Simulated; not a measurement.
**What do other settings change for fluorite-type ScH2, an end member of the NbH2–ScH2 series (96 atoms)?**

The cell holds 96 atoms: 32 Sc and 64 H. Cell: a = 9.566 Å, b = 9.566 Å, c = 9.566 Å, α = 90.0°, β = 90.0°, γ = 90.0°. It derives from NbH2 (fluorite-type), repeated 2×2×2. Fluorite-type NbH2, 2 x 2 x 2 conventional cells, 32 of 32 Nb sites given to Sc at random (x = 1.000), lattice by Vegard's rule (a = 4.783 Å); every coordinate displaced by a Gaussian of 0.02 Å.

Geometry: as built.

Reference run: Kohn-Sham DFT, PBE, PAW (set soft_2), plane waves, cutoff 420 eV, k-mesh 2×2×2, fermi-dirac smearing of 0.05 eV.

```
r.m.s. force component                           : 0.1376 eV/Å
pressure                                         : -0.512 GPa
spacing of highest filled and lowest empty level : 0.1417 eV
SCF cycles                                       : 6
time                                             : 46 s on 8 threads of Arm Neoverse V2, shared host
```

**Question.** The same geometry is run again with each of these changes. How far do the results move, and how long does each run take?
- support functions low
- support functions medium
- support functions medium, radius 3.24 Å
- support functions medium, radius 3.47 Å

Differences are against the plane-wave reference (Kohn-Sham DFT, PBE, PAW (set soft_2), plane waves), whose r.m.s. force component is 0.138 eV/Å. Energies are set beside the reference only for runs with its functional, potentials and electron count. Times are for 8 threads of Arm Neoverse V2, shared host. The reference's time includes the DOS, the stress and grids, which some other runs skip.

```tsv
run	Δ force, r.m.s. (meV/Å)	share of r.m.s. force (%)	Δ energy (meV/atom)	cycles	time	host memory (GiB)
reference	-	-	-	6	46 s	9.2
support functions low	0.311	0.226	-1.72	9	59 s	2.2
support functions medium	0.304	0.221	-1.72	10	63 s	2.2
support functions medium, radius 3.24 Å	0.349	0.253	-1.73	10	64 s	2.1
support functions medium, radius 3.47 Å	0.316	0.230	-1.73	10	68 s	2.4
```

Among numerical settings the force difference runs from 0.30 meV/Å (support functions medium) to 0.35 meV/Å (support functions medium, radius 3.24 Å). At 96 atoms the fastest of the runs at a preset level, support functions low, takes roughly 1.3 times the time of plane waves (whose run also made extra analyses, so the like-for-like ratio is larger), in 9 SCF cycles against 6. Differences between support functions and plane waves include what basis error the plane-wave run still has. The force difference hardly changes among these support-function runs, which points to the basis of the plane-wave reference as its main source. As the radius goes from 3.24 to 3.47 Å, the force difference goes from 0.35 to 0.32 meV/Å (not steadily; the least is 0.30 at 3.34 Å), and the time from 64 s to 68 s. 

[Logs are printed without paths, hosts, clocks, repeated set-up lines and the standing remarks that a program may print on its own settings, such as how far it seeks lower states.]

[Hosts, paths, dates, database ids (printed as entryN), source tags and the programs' standing remarks are cut or masked in the printed files.]
